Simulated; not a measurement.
# Band gap of KCl (Sylvite) from density functionals to GW, part 2 of 2

Aim: the gap of KCl (Sylvite) at several levels of theory on one structure, with the time that each takes.

Density functionals, hybrids and G0W0, plane waves, PAW. Known limits of the many-body steps: finite bands, screening cutoff and k mesh; no spin-orbit coupling in G0W0.

So far. Step 7 (DDH-PBE0 on the 4×4×4 mesh): Over mesh and listed points the gap is 8.751 eV, direct, at k = Γ. DDH-PBE0 against PBE0: 8.751 − 7.239 = +1.512 eV, with the same mesh, files and cutoff, and both edges at the same k points. Step 8 (G0W0@PBE, 4×4×4 mesh, 400 empty bands, screening to 200 …): Over all 8 irreducible mesh points the G0W0 gap is 8.012 eV, direct, at k = Γ. The PBE gap of this run on the mesh is 5.189 eV.

In doubt: masses and optical values from hybrid runs of this build are listed as unsure (steps 9, 10), which bears on the screening that GW takes from such a start.

## Step 9: G0W0@HSE06, 4×4×4 mesh, 185 empty bands, screening to 120 eV

This step: G0W0 on HSE06, plane waves, PAW.

Contents of input.yaml:

```yaml
crystal:
  lattice:
    - [0.0, 3.14647, 3.14647]
    - [3.14647, 0.0, 3.14647]
    - [3.14647, 3.14647, 0.0]
  atoms:
    - { symbol: K, position: [0.0, 0.0, 0.0] }
    - { symbol: Cl, position: [0.5, 0.5, 0.5] }
kpoints:
  mp_grid: { grid: [4, 4, 4] }
hamiltonian:
  xc: hse06
scf:
  occupations: { method: fixed }
gw:
  n_empty_bands: 185
  ecut_chi: 120
  qp_bands: [v2, c2]
  qp_kpoints: band_edges
  screening: { model: contour_deformation }
```

Launch:

```
$ dft run input.yaml --threads 3 --pin off --max-ram 92160MiB --backend cuda --events-out ev --progress --plain --runs-dir out --devices 1 --max-vram 13GiB
```

Numbers of over 12 decimals in the logs are rounded to 6 here.

The log of the run:

```text
GPUs: using 1 of 1 available (devices: 1).
[...]
GPU FFT provider: cuFFT
GPU libraries: cuBLAS 13.8.2, cuFFT 12.4.0, cuSOLVER 12.3.4
Crystal: 2 atoms, lattice volume = 62.302 Å³
Basis set: ecut = 420 eV, 1243 PW (Γ)
Bands: 12, of which v1, the nominal top of the filled ones, is band 8 counted from 1 (7 counted from 0)
Symmetry: 48 space group operations
[...]
k-points: 8 of 64
[...]
1     9      7.6480    -4.6010    -2.8654    -8.1369  0.8818     8.3211     8.3185  root
     1    10      9.4877    -3.8711    -2.9615    -7.8304  0.8802    10.4918    10.4855  root
[...]
7     7     -0.6319   -20.1899     2.1021   -16.6212  0.8303    -2.1172    -2.0984  root
     7     8     -0.6319   -20.1899     2.1021   -16.6212  0.8303    -2.1172    -2.0984  root
     7     9      9.3259    -3.9438    -2.9260    -7.7958  0.8792    10.2574    10.2519  root
     7    10      9.3259    -3.9438    -2.9260    -7.7958  0.8792    10.2574    10.2519  root
[key lines of the parts left out:]
Free energy (F): -2622.888338 eV
Fermi energy:    -0.132823 eV
```

It took 16 s on 1 × NVIDIA H100 80GB HBM3 (shared by 6 runs) with 3 threads of AMD EPYC 7R13 (Zen 3), shared host; peak memory 1.2 GiB.

This step gave:

| Item | Value |
| --- | --- |
| bands summed | 193 |
| RPA ε∞ on this mesh (eigenvalues) | 1.988, 1.988, 1.988 |
| plane waves in the screening matrix | 169 |
| G0W0 gap over the corrected points | 8.490 eV |
| k of the valence top | 0, 0, 0 |
| k of the conduction bottom | 0, 0, 0 |
| starting gap on the mesh | 6.499 eV |
| Z at the valence top | 0.8301 |
| Z at the conduction bottom | 0.8876 |
| least direct G0W0 gap over the corrected points | 8.490 eV |

Over all 8 irreducible mesh points the G0W0 gap is 8.490 eV, direct, at k = Γ. The HSE06 gap of this run on the mesh is 6.499 eV. The two states that bound the G0W0 gap lie that far apart at the start, so the correction of the gap is 8.490 − 6.499 = +1.991 eV. G0W0@HSE06 against G0W0@PBE with 193 bands (a further run, in the table below): 8.490 − 7.878 = +0.612 eV, with the same mesh, files and cutoffs, and both edges at the same k points.

## Step 10: G0W0@PBE0, 4×4×4 mesh, 185 empty bands, screening to 120 eV

This step: G0W0 on PBE0, plane waves, PAW.

input.yaml, as its differences from that of step 9:

```diff
@@ -11,3 +11,3 @@
 hamiltonian:
-  xc: hse06
+  xc: pbe0
 scf:
```

The log of the run:

```text
GPUs: using 1 of 1 available (devices: 1).
[...]
GPU FFT provider: cuFFT
GPU libraries: cuBLAS 13.8.2, cuFFT 12.4.0, cuSOLVER 12.3.4
Crystal: 2 atoms, lattice volume = 62.302 Å³
Basis set: ecut = 420 eV, 1243 PW (Γ)
Bands: 12, of which v1, the nominal top of the filled ones, is band 8 counted from 1 (7 counted from 0)
Symmetry: 48 space group operations
[...]
k-points: 8 of 64
[...]
1     9      7.9983    -4.5898    -2.7729    -7.7740  0.8890     8.4104     8.4095  root
     1    10      9.8540    -3.8542    -2.8568    -7.4391  0.8877    10.5850    10.5822  root
[...]
7     7     -1.0432   -20.1937     1.9691   -17.0357  0.8407    -2.2424    -2.2321  root
     7     8     -1.0432   -20.1937     1.9691   -17.0357  0.8407    -2.2424    -2.2321  root
     7     9      9.6891    -3.9295    -2.8222    -7.4105  0.8869    10.3502    10.3479  root
     7    10      9.6891    -3.9295    -2.8222    -7.4105  0.8869    10.3502    10.3479  root
[key lines of the parts left out:]
Free energy (F): -2623.335218 eV
Fermi energy:    -0.532273 eV
```

Elapsed: 17 s, on 1 × NVIDIA H100 80GB HBM3 (shared by 6 runs) with 3 threads; peak memory 1.2 GiB; 14 s of CPU time.

This step gave:

- bands summed: 193
- RPA ε∞ on this mesh (eigenvalues): 1.936, 1.936, 1.936
- plane waves in the screening matrix: 169
- G0W0 gap over the corrected points: 8.706 eV
- k of the valence top: 0, 0, 0
- k of the conduction bottom: 0, 0, 0
- starting gap on the mesh: 7.239 eV
- Z at the valence top: 0.8403
- Z at the conduction bottom: 0.8943
- least direct G0W0 gap over the corrected points: 8.706 eV

Over all 8 irreducible mesh points the G0W0 gap is 8.706 eV, direct, at k = Γ. The PBE0 gap of this run on the mesh is 7.239 eV. The two states that bound the G0W0 gap lie that far apart at the start, so the correction of the gap is 8.706 − 7.239 = +1.467 eV. G0W0@PBE0 against G0W0@HSE06 with 193 bands: 8.706 − 8.490 = +0.216 eV, with the same mesh, files and cutoffs, and both edges at the same k points.

## Step 11: Gap and time by level

Each gap is the least one over the points named; times are wall times on shared hosts, not benchmarks. A G0W0 time includes the run's own self-consistent start. Runs with listed points see these and the mesh alone, so an edge that moves elsewhere is missed. Rows marked * are further runs, not shown as steps, whose inputs differ from the G0W0 step on the same start in the columns given; solver thresholds can differ too.

| level | mesh | files, cutoff | bands summed, screening | points | gap (eV) | valence top | conduction bottom | least direct gap (eV) | time |
| --- | --- | --- | --- | --- | --- | --- | --- | --- | --- |
| LDA | 6×6×6 | soft_2 PAW, 420 eV | - | mesh and listed points | 4.743 | Γ | Γ | 4.743 | 3.6 s |
| PBE | 6×6×6 | soft_2 PAW, 420 eV | - | mesh and path | 5.189 | Γ | Γ | 5.189 | 7.4 s |
| r2SCAN | 6×6×6 | soft_2 PAW, 500 eV | - | mesh and listed points | 5.826 | Γ | Γ | 5.826 | 4 s |
| HSE06 | 4×4×4 | soft_2 PAW, 420 eV | - | mesh and listed points | 6.499 | Γ | Γ | 6.499 | 7.5 s |
| PBE0 | 4×4×4 | soft_2 PAW, 420 eV | - | mesh and listed points | 7.239 | Γ | Γ | 7.239 | 8.2 s |
| DDH-PBE0 | 4×4×4 | soft_2 PAW, 420 eV | - | mesh and listed points | 8.751 | Γ | Γ | 8.751 | 11 s |
| G0W0@PBE* | 4×4×4 | soft_2 PAW, 420 eV | 73, 60 eV | all 8 irreducible mesh points | 7.650 | Γ | Γ | 7.650 | 12 s |
| G0W0@PBE* | 4×4×4 | soft_2 PAW, 420 eV | 193, 120 eV | all 8 irreducible mesh points | 7.878 | Γ | Γ | 7.878 | 12 s |
| G0W0@PBE | 4×4×4 | soft_2 PAW, 420 eV | 408, 200 eV | all 8 irreducible mesh points | 8.012 | Γ | Γ | 8.012 | 11 s |
| G0W0@HSE06 | 4×4×4 | soft_2 PAW, 420 eV | 193, 120 eV | all 8 irreducible mesh points | 8.490 | Γ | Γ | 8.490 | 16 s |
| G0W0@PBE0 | 4×4×4 | soft_2 PAW, 420 eV | 193, 120 eV | all 8 irreducible mesh points | 8.706 | Γ | Γ | 8.706 | 17 s |

## Step 12: Results

* LDA, over mesh and listed points: 4.743 eV
* PBE, over mesh and path: 5.189 eV
* r2SCAN, over mesh and listed points: 5.826 eV
* HSE06, over mesh and listed points: 6.499 eV
* PBE0, over mesh and listed points: 7.239 eV
* DDH-PBE0, over mesh and listed points: 8.751 eV
* G0W0@PBE (408 bands, 4×4×4), over all 8 irreducible mesh points: 8.012 eV
* G0W0@HSE06, over all 8 irreducible mesh points: 8.490 eV
* G0W0@PBE0, over all 8 irreducible mesh points: 8.706 eV
* known limits: finite bands, screening cutoff and k mesh; no spin-orbit coupling in G0W0

In words: The rows run from 4.743 eV (LDA) to 8.751 eV (DDH-PBE0). They differ in mesh, plane-wave cutoff, bands and screening cutoff of G0W0 and the points over which the gap was sought as well as in level, so only pairs that share these are like for like. PBE against LDA: 5.189 − 4.743 = +0.446 eV, with the same mesh, files and cutoff, and both edges at the same k points. PBE0 against HSE06: 7.239 − 6.499 = +0.740 eV, with the same mesh, files and cutoff, and both edges at the same k points. DDH-PBE0 against PBE0: 8.751 − 7.239 = +1.512 eV, with the same mesh, files and cutoff, and both edges at the same k points. G0W0@HSE06 against G0W0@PBE with 193 bands: 8.490 − 7.878 = +0.612 eV, with the same mesh, files and cutoffs, and both edges at the same k points. G0W0@PBE0 against G0W0@HSE06 with 193 bands: 8.706 − 8.490 = +0.216 eV, with the same mesh, files and cutoffs, and both edges at the same k points. The dielectric-dependent hybrid took 0.431 of exact exchange, against 0.25 in PBE0. G0W0@PBE (408 bands, 4×4×4) moves the gap of its own start on the mesh by 8.012 − 5.189 = +2.823 eV, between the same two levels. Both edges that PBE shows over mesh and path lie at k points where levels were corrected. Levels at other points were not corrected, so a lower G0W0 gap elsewhere in the zone is not ruled out. G0W0@HSE06 moves the gap of its own start on the mesh by 8.490 − 6.499 = +1.991 eV, between the same two levels. Both edges that HSE06 shows over mesh and listed points lie at k points where levels were corrected. Levels at other points were not corrected, so a lower G0W0 gap elsewhere in the zone is not ruled out. G0W0@PBE0 moves the gap of its own start on the mesh by 8.706 − 7.239 = +1.467 eV, between the same two levels. Both edges that PBE0 shows over mesh and listed points lie at k points where levels were corrected. Levels at other points were not corrected, so a lower G0W0 gap elsewhere in the zone is not ruled out. For G0W0@PBE: from 73 bands and 60 eV to 408 bands and 200 eV the gap moves by 8.012 − 7.650 = +0.362 eV (rung by rung 7.650, 7.878, 8.012 eV); bands and screening cutoff rise together, so their parts are not told apart. A line in one over the bands through the two highest rungs gives 8.012 + (8.012 − 7.878) × 193 / (408 − 193) = 8.132 eV, and through the pair below 7.878 + (7.878 − 7.650) × 73 / (193 − 73) = 8.017 eV. The two differ by 0.115 eV, not under the 0.030 eV asked, so the law does not hold well over these rungs and the limit is not known. The other G0W0 rows are shown at one basis each (193 bands), so their distance from the limit is not known here. The G0W0 runs are scalar-relativistic. No pair of G0W0 runs that differ in the mesh alone is shown (4×4×4 is a supercell whose nearest images lie 18 Å apart), so the error from the mesh is not known here. G0W0@PBE runs of this series with other atomic data on the same mesh, not shown as steps, give 7.878 eV (hard PAW, 660 eV, 193 bands, screening to 120 eV; the table's row with the same empty bands and screening cutoff has 7.878 eV); where bands and cutoffs differ too, the part of the files is not isolated.

[Paths, hosts, dates, memory and timing lines, banners, echoed tables and standing remarks are left out of the program output.]

[Logs are printed without paths, hosts, clocks, repeated set-up lines and the standing remarks that a program may print on its own settings, such as how far it seeks lower states.]

[Runs of the session that timed out or met a known fault of the program may be left out.]

[Cells called generated may have been cut or substituted from an entry of the Crystallography Open Database or the Materials Project.]

[Hosts, paths, dates, database ids (printed as entryN), source tags and the programs' standing remarks are cut or masked in the printed files.]

[Where an RPA ε∞ is given, it is that of the G0W0 mesh and is not shown converged in it. Names of k-points follow the symmetry that the program found, which can be lower than the space group named. Band edges on a path are those of the sampled points; other points can move an edge, and change direct to indirect where valleys lie close.]

[Hybrid gaps are those of their k-mesh and are not shown converged in it.]
